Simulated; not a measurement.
## H_P (−1) in a 54-atom cell of BP (F-43m)

Aim: the structure, spin and electronic states of H_P in BP (F-43m) with charge −1. The model is a cell of 54 host atoms with 1 P taken out and 1 H put in.

Calculated with an electronic-structure code; plane-wave PAW DFT, r2SCAN and PBEsol; relaxation and single points of a defect supercell at fixed charge in a uniform background.

Most raw output is cut from this account.

## (1) Set-up

The cell holds 54 atoms: 27 B, 26 P and 1 H. Cell: a = 9.623 Å, b = 9.623 Å, c = 9.623 Å, α = 60.0°, β = 60.0°, γ = 60.0°. It derives from BP (space group F-43m). Nearest the centre at fractional (0.250, 0.583, 0.583): H10 at 0.00 Å, B35 at 1.96 Å, B29 at 1.96 Å, B17 at 1.96 Å, B33 at 1.96 Å, P28 at 3.21 Å, P14 at 3.21 Å, P6 at 3.21 Å. The cell carries charge −1.

As a file:

```xyz
54
Lattice="0.0000 6.8046 6.8046 6.8046 0.0000 6.8046 6.8046 6.8046 0.0000" Properties=species:S:1:pos:R:3 pbc="T T T"
B     0.0000    0.0000    0.0000
P     3.4023    3.4023    3.4023
B     2.2682    2.2682    0.0000
P     5.6705    5.6705    3.4023
B     4.5364    4.5364    0.0000
P     7.9386    7.9386    3.4023
B     2.2682    0.0000    2.2682
P     5.6705    3.4023    5.6705
B     4.5364    2.2682    2.2682
H     7.9386    5.6705    5.6705
B     6.8046    4.5364    2.2682
P    10.2068    7.9386    5.6705
B     4.5364    0.0000    4.5364
P     7.9386    3.4023    7.9386
B     6.8046    2.2682    4.5364
P    10.2068    5.6705    7.9386
B     9.0727    4.5364    4.5364
P    12.4750    7.9386    7.9386
B     0.0000    2.2682    2.2682
P     3.4023    5.6705    5.6705
B     2.2682    4.5364    2.2682
P     5.6705    7.9386    5.6705
B     4.5364    6.8046    2.2682
P     7.9386   10.2068    5.6705
B     2.2682    2.2682    4.5364
P     5.6705    5.6705    7.9386
B     4.5364    4.5364    4.5364
P     7.9386    7.9386    7.9386
B     6.8046    6.8046    4.5364
P    10.2068   10.2068    7.9386
B     4.5364    2.2682    6.8046
P     7.9386    5.6705   10.2068
B     6.8046    4.5364    6.8046
P    10.2068    7.9386   10.2068
B     9.0727    6.8046    6.8046
P    12.4750   10.2068   10.2068
B     0.0000    4.5364    4.5364
P     3.4023    7.9386    7.9386
B     2.2682    6.8046    4.5364
P     5.6705   10.2068    7.9386
B     4.5364    9.0727    4.5364
P     7.9386   12.4750    7.9386
B     2.2682    4.5364    6.8046
P     5.6705    7.9386   10.2068
B     4.5364    6.8046    6.8046
P     7.9386   10.2068   10.2068
B     6.8046    9.0727    6.8046
P    10.2068   12.4750   10.2068
B     4.5364    4.5364    9.0727
P     7.9386    7.9386   12.4750
B     6.8046    6.8046    9.0727
P    10.2068   10.2068   12.4750
B     9.0727    9.0727    9.0727
P    12.4750   12.4750   12.4750
```

The host's dielectric constants go in as inputs: 9.31 for the electrons alone, 9.42 with the ions, computed on the host (DFPT, PBEsol, on the r2SCAN cell), and a cell off the functional's own equilibrium shifts the ionic part.

The cell's shortest repeat is 9.6 Å.

The run is spin-polarised, with the moment locked to 1 μB.

## (2) Geometry, r2SCAN

Random displacements of about 0.05 Å break the site symmetry at the start, so that the relaxation can reach a distorted minimum if there is one. Forces are taken on a 2×2×2 shifted mesh. The cell holds 1 electron more than the neutral one, with a uniform background that keeps it neutral on the whole. The electron count is odd, so at least one spin is unpaired; this run locks the moment at 1 μB.

Input file qm1_M1.relax/input.yaml:

```yaml
crystal:
  lattice:
    - [0.0, 2.26818541, 2.26818541]
    - [2.26818541, 0.0, 2.26818541]
    - [2.26818541, 2.26818541, 0.0]
  atoms:
    - { symbol: B, position: [0.0, 0.0, 0.0] }
    - { symbol: P, position: [0.75, 0.75, 0.75] }
  supercell: [3, 3, 3]
  defects: [{ substitution: { at: 9, symbol: H } }]
total_charge: -1
basis:
  ecutwfc: 500
  xc_grid: 2
hamiltonian:
  xc: r2scan
  pseudopotentials: { kind: paw, paw: { folder: soft_1 } }
kpoints:
  mp_grid: { grid: [2, 2, 2], shift: [0.5, 0.5, 0.5] }
magnetization:
  spin_polarized: true
  initial_magnetization: 1
  spin_locking: { lock_magnetization: hard }
scf:
  occupations: { method: fixed }
  max_iter: 80
output:
  forces: true
  charged_corrections: { epsilon: 9.31, static_epsilon: 9.42 }
relax:
  f_tol: 0.02
  max_steps: 80
  random_displacement: { amplitude: 0.05, seed: 3557 }
checkpoint:
  write: "../qm1_M1.relax.run"
  compress: false
  write_wavefunctions: true
  write_every: 100000
```

Run with:

```console
$ dft run input.yaml --threads 4 --pin off --max-ram 7536MiB --backend cpu --events-out ev --progress --plain --runs-dir out
```

The job ended after 9.4 min (4 threads of Arm Neoverse V1, shared host; peak memory 3.5 GiB; 37 min of CPU time).

The steps of the relaxation:

```tsv
step	energy less that of the first step (eV)	largest force component (eV/Å)
1	0.0000	1.7553
2	-1.3996	0.9624
3	-2.0043	0.5303
4	-2.3642	1.5406
5	-2.9264	1.8152
6	-3.2461	0.6674
7	-3.3562	0.1756
8	-3.3638	0.0657
9	-3.3652	0.0544
10	-3.3657	0.0031
11	-3.3657	0.0031
```

The atoms that moved most (Å, from the sites as typed, ahead of the random displacement, the mean shift of all atoms taken out):

```tsv
atom	dx	dy	dz	length
H10	0.483	0.483	0.445	0.815
B17	0.079	-0.116	-0.098	0.171
B29	-0.116	0.079	-0.098	0.171
B33	-0.099	-0.099	0.056	0.151
B35	0.027	0.027	0.014	0.041
P14	-0.009	0.010	-0.031	0.034
P26	0.010	-0.009	-0.031	0.034
P6	-0.013	-0.026	0.015	0.033
```

The largest force component ends at 0.0031 eV/Å, within the tolerance of 0.02 eV/Å. The energy fell by 3.37 eV, counted from the randomly displaced start.

Neighbours of H10 at the end:

```tsv
atom	distance (Å)
B35	1.189
B17	2.519
B29	2.519
B33	2.539
P12	2.557
P16	2.580
P28	2.580
P48	3.259
P6	3.259
P52	3.300
P22	3.300
P14	3.312
P26	3.312
```

Among the atoms that came to bonding distance: B35–H10 1.19 Å (from 1.96).

## (3) Levels and charges at this geometry

This run also reports how far each state near the gap is spread, and the spin density at the nuclei.

Input file qm1_M1.point/input.yaml:

```yaml
crystal:
  checkpoint: "../qm1_M1.relax.run"
  host: checkpoint
total_charge: -1
basis:
  ecutwfc: 500
  xc_grid: 2
hamiltonian:
  xc: r2scan
  pseudopotentials: { kind: paw, paw: { folder: soft_1 } }
kpoints:
  mp_grid: { grid: [2, 2, 2], shift: [0.5, 0.5, 0.5] }
magnetization:
  spin_polarized: true
  initial_magnetization: 1
  spin_locking: { lock_magnetization: hard }
scf:
  occupations: { method: fixed }
  max_iter: 80
output:
  forces: true
  eigenvalues: true
  charged_corrections:
    epsilon: 9.31
    static_epsilon: 9.42
    defect_position: [0.25, 0.583333, 0.583333]
  eigenstates: { localisation: true }
  populations: true
  efg: {}
checkpoint:
  read: "../qm1_M1.relax.run"
  write: "../qm1_M1.point.run"
  compress: false
  write_wavefunctions: false
  write_every: 100000
```

Run time: 58 s. Hardware: 4 threads; peak memory 2.9 GiB; 3.8 min of CPU time.

States next to the filling edge at the first k-point, on the run's own zero (eigenstates.tsv). The participation number counts the atoms that a state is spread over, of 54; bands count from 0.

```tsv
spin	band	energy (eV)	occupation	participation	largest share on	share
down	100	7.589	1.00	45.8	B11	0.03
down	101	7.611	1.00	46.5	B35	0.03
down	102	7.681	1.00	48.6	B9	0.03
down	103	8.367	1.00	44.3	B33	0.06
down	104	8.437	1.00	48.1	B9	0.03
down	105	9.085	1.00	10.0	B33	0.28
down	106	10.671	0.00	46.5	B17	0.05
down	107	10.730	0.00	51.4	P34	0.03
down	108	10.804	0.00	51.3	P18	0.03
down	109	10.966	0.00	41.0	B33	0.06
down	110	11.059	0.00	46.6	P20	0.03
up	101	7.575	1.00	47.5	P36	0.03
up	102	7.636	1.00	48.4	B3	0.03
up	103	8.348	1.00	45.5	B9	0.03
up	104	8.380	1.00	47.3	B17	0.03
up	105	8.765	1.00	15.2	B17	0.15
up	106	10.035	1.00	8.3	B17	0.23
up	107	10.708	0.00	50.5	B33	0.04
up	108	10.779	0.00	50.7	P34	0.03
up	109	10.791	0.00	51.3	P18	0.03
up	110	11.030	0.00	46.8	B33	0.05
up	111	11.083	0.00	44.4	P24	0.03
```

Under r2SCAN at the first k-point of a 2×2×2 shifted mesh, the highest filled state is spin up, spread over 8 of 54 atoms, and the lowest empty one, 0.64 eV above it, is spin down, spread over 47 of 54 atoms.

Valence electrons by atom (Löwdin), nearest atoms first, with the excess over far atoms of the same element, which can also hold differences between inequivalent host sites (the log counts sites from 0):

```tsv
atom	distance from the centre (Å)	electrons	excess
H10	0.82	0.909	-
B35	2.01	3.679	0.037
B33	2.10	3.611	-0.031
B29	2.13	3.628	-0.014
B17	2.14	3.628	-0.014
P26	3.17	4.293	-0.024
P14	3.17	4.293	-0.024
P6	3.18	4.292	-0.026
```

The largest moments in the atoms' spheres: B29 0.27, B17 0.27, B33 -0.23, B41 0.04, B53 0.02, B23 0.02 μB.

## (4) Levels and charges at this geometry, PBEsol

PBEsol on the same structure is run to see how far the result rests on the functional, though not on the errors that semilocal functionals share. This run also reports how far each state near the gap is spread, and the spin density at the nuclei.

Input file qm1_M1.pbesol/input.yaml:

```yaml
crystal:
  checkpoint: "../qm1_M1.relax.run"
  host: checkpoint
total_charge: -1
basis:
  ecutwfc: 420
  xc_grid: 2
hamiltonian:
  xc: pbesol
  pseudopotentials: { kind: paw, paw: { folder: soft_1 }, xc_functional: pbe }
kpoints:
  mp_grid: { grid: [2, 2, 2], shift: [0.5, 0.5, 0.5] }
magnetization:
  spin_polarized: true
  initial_magnetization: 1
  spin_locking: { lock_magnetization: hard }
scf:
  occupations: { method: fermi_dirac, width: 0.01 }
  max_iter: 80
output:
  forces: true
  eigenvalues: true
  charged_corrections:
    epsilon: 9.31
    static_epsilon: 9.42
    defect_position: [0.25, 0.583333, 0.583333]
  eigenstates: { localisation: true }
  populations: true
  efg: {}
checkpoint:
  write: "../qm1_M1.pbesol.run"
  compress: false
  write_wavefunctions: false
  write_every: 100000
```

It took 91 s on 4 threads; peak memory 2.4 GiB.

Under PBEsol at a 2×2×2 shifted mesh the largest force component on this structure is 0.20 eV/Å, so it isn't at rest in these settings.

The largest moments in the atoms' spheres: B17 0.13, B29 0.13, B33 0.03, B41 0.02, B49 0.01, B19 0.01 μB.

Isotropic hyperfine couplings from the contact spin densities (Fermi contact term with core polarisation, no dipolar part), the largest:

```tsv
atom	isotope	distance from the centre (Å)	contact spin density (e/Å³)	A (MHz)
B29	11B	2.13	0.357	75.9
B17	11B	2.14	0.357	75.8
B33	11B	2.10	0.163	34.5
B41	11B	4.94	0.160	34.0
B19	11B	4.93	0.155	32.9
```

## (5) One more run at this charge

The first relaxation is repeated from another random start, with a change in its input.

Input file qm1_M1.try0/input.yaml:

```yaml
crystal:
  lattice:
    - [0.0, 2.26818541, 2.26818541]
    - [2.26818541, 0.0, 2.26818541]
    - [2.26818541, 2.26818541, 0.0]
  atoms:
    - { symbol: B, position: [0.0, 0.0, 0.0] }
    - { symbol: P, position: [0.75, 0.75, 0.75] }
  supercell: [3, 3, 3]
  defects: [{ substitution: { at: 9, symbol: H } }]
total_charge: -1
basis:
  ecutwfc: 500
  xc_grid: 2
hamiltonian:
  xc: r2scan
  pseudopotentials: { kind: paw, paw: { folder: soft_1 } }
kpoints:
  mp_grid: { grid: [2, 2, 2], shift: [0.5, 0.5, 0.5] }
magnetization:
  spin_polarized: true
  initial_magnetization: 1
  spin_locking: { lock_magnetization: hard }
scf:
  occupations: { method: fixed }
  max_iter: 80
output:
  forces: true
  charged_corrections:
    epsilon: 9.31
    static_epsilon: 9.42
    defect_position: [0.25, 0.583333, 0.583333]
relax:
  f_tol: 0.02
  max_steps: 40
  random_displacement: { amplitude: 0.3, seed: 3657 }
```

Run time: 9.3 min. Hardware: 4 threads; peak memory 3 GiB; 36 min of CPU time.

The change under test: another random start. Keys that steer the run, such as step limits, occupations and the start, can differ too, as the input shows.

Step by step:

```tsv
step	energy less that of the first step (eV)	largest force component (eV/Å)
1	0.0000	11.7239
2	-29.1689	6.2533
3	-42.7915	2.0639
4	-44.8564	1.7275
5	-45.2807	1.1761
6	-45.4709	0.1262
7	-45.4719	0.1563
8	-45.4743	0.0067
9	-45.4743	0.0066
```

The atoms that moved most (Å, from the sites as typed, ahead of the random displacement, the mean shift of all atoms taken out):

```tsv
atom	dx	dy	dz	length
H10	0.484	0.482	0.445	0.815
B17	0.079	-0.116	-0.098	0.171
B29	-0.116	0.079	-0.097	0.170
B33	-0.099	-0.098	0.055	0.150
B35	0.027	0.027	0.015	0.041
P14	-0.009	0.010	-0.032	0.034
P26	0.010	-0.009	-0.031	0.034
P48	-0.027	-0.012	0.015	0.033
```

With the change (another random start) the relaxation ends 0.000 eV above the first, level with it.

From the caveats of place-levels on the r2SCAN run of this state at a 2×2×2 shifted mesh, each cut to its opening words:

- charge −1 (1 μB): it parts from the run at its places by a charge that spreads by about 1.7 Å along one vector (1.4 Å or more is wide), by its potential at epsilon 9.31, taken [...]
- charge −1 (1 μB): its alignment with the host at atomic sites is doubtful: the mean over the far sites moves by +0.0842 eV from their farther parts to their nearer, more than [...]
- charge −1 (1 μB): flagged: stability check not made

The relaxation ends 842 meV an atom lower than the displaced start, with a largest force component of 0.0066 eV/Å.

## (6) Outcome

| Quantity | Value |
| --- | --- |
| charge | −1 |
| total moment | 1.00 μB, locked in the input |
| energy gained in the first finished relaxation of this state as set up | 3.37 eV, from the randomly displaced start |
| largest displacement from the ideal sites (r2SCAN) | 0.82 Å |
| neighbours of H10 (r2SCAN) | B 1.19, B 2.52, B 2.52, B 2.54, P 2.56, P 2.58, P 2.58 Å |
| move of H10 off its site | 0.82 Å |
| highest filled state at the first k-point (r2SCAN, 2×2×2 shifted mesh) | spin up, spread over 8 of 54 atoms |
| lowest empty state at the first k-point (r2SCAN, 2×2×2 shifted mesh) | 0.64 eV above it, spin down, spread over 47 of 54 atoms |
| states at the filling edge (PBEsol, 2×2×2 shifted mesh) | filled in part |

At charge −1 the cell relaxes by 3.37 eV from its start (a figure that depends in part on that start) in its first finished relaxation; after the last one (r2SCAN) atoms stand up to 0.82 Å from the ideal sites; at the first k-point (r2SCAN, 2×2×2 shifted mesh) the highest filled state is spread over 8 of 54 atoms and the lowest empty one lies 0.64 eV above it. place-levels (r2SCAN) holds charge −1 at 1 μB, and puts (0/−1) at 1.14 eV above the valence top, with a gap of 1.41 eV. The energy fell by 3.366 eV from the randomly displaced start; against the sites as typed, H10 ends farthest off, by 0.82 Å, once the mean shift is taken out. H10 ends 0.82 Å from where it was put, so the defect's name tells the start alone. Against a neutral run at the same places, place-levels reads the difference in charge as wide (1.69 Å where it is widest against the cell, wide from 1.36 Å); the carrier so read can be that of either run. Under PBEsol at a 2×2×2 shifted mesh, some levels at the filling edge are filled in part, under a smearing of 0.01 eV. With the change (another random start) the relaxation ends 0.000 eV above the first, level with it. Limits (r2SCAN results): r2SCAN makes the gap too small and tends to spread out bound carriers.

[Logs are printed without paths, hosts, clocks, repeated set-up lines and the standing remarks that a program may print on its own settings, such as how far it seeks lower states.]

[Hosts, paths, dates, database ids (printed as entryN), source tags and the programs' standing remarks are cut or masked in the printed files.]

[A defect's name tells the site on which it was built; relaxed atoms can leave that site.]

[For some hosts the program warned that the k-mesh of the response run may be too coarse for force constants and the static dielectric constant; such warnings are not shown here.]
